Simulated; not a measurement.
The system is GdBi, space group Fm-3m.

```
Gd Bi
1.0
     0.00000    3.19415    3.19415
     3.19415    0.00000    3.19415
     6.38830    6.38830    0.00000
Gd Bi
2 2
Direct
  0.00000 0.00000 0.00000
  0.00000 0.00000 0.50000
  0.50000 0.50000 0.25000
  0.50000 0.50000 0.75000
```

Method: PBEsol with U = 3.6 eV on Gd f; plane-wave spin-polarised DFT, collinear, default PAW files, self-consistent single point. Settings: cutoff 420 eV, 12×12×6 k-mesh, Fermi-Dirac occupations, smearing width 0.1 eV, search for lower states off, initial order antiferro q=(0,0,1/2) +-, supercell matrix ([1, 0, 0], [0, 1, 0], [0, 0, 2]), start orbitals atoms, starting moments 7 -7 0 0 μB. Functional: PBEsol with U = 3.6 eV on Gd f. The cell is a computed entry of a database, at its computed volume; whether it is the phase that this substance takes at low temperature was not checked, so the results belong to this structure alone. The program's own search for lower states was off in the run that this rests on. The 4f shell is half filled, so it carries no orbital moment to first order.

**Question.** Predict the site moment.

By Hund's rule a half-filled 4f shell holds seven parallel spins, so Gd carries about 7 μB. Opposed moments of equal size cancel, so the cell has no net moment. Symmetry leaves 2 kinds of site among the 4 atoms, and equivalent atoms carry values of equal size. Of the site moment by atom, the largest in size is 7.10 μB, on Gd1.

Site moment by atom:

| atom | site moment (μB) |
| --- | --- |
| Gd1 | 7.10 |
| Gd2 | -7.10 |
| Bi3 | 0.00 |
| Bi4 | 0.00 |

Run time: 27 s on 2 threads of Arm Neoverse V2, shared host (SCF, PBEsol+U, spin-polarised, GdBi, 4 atoms, k-mesh 12×12×6, cutoff 420 eV).

[Logs and program files are shortened in this print: banners, set-up blocks, solver, clock and traceback lines can be left out without a mark of their own.]

[Logs are printed without paths, hosts, clocks, repeated set-up lines and the standing remarks that a program may print on its own settings, such as how far it seeks lower states.]

[Hosts, paths, dates, database ids (printed as entryN), source tags and the programs' standing remarks are cut or masked in the printed files.]

[Where a cell is said to come from a database of computed structures, the database is the Materials Project.]
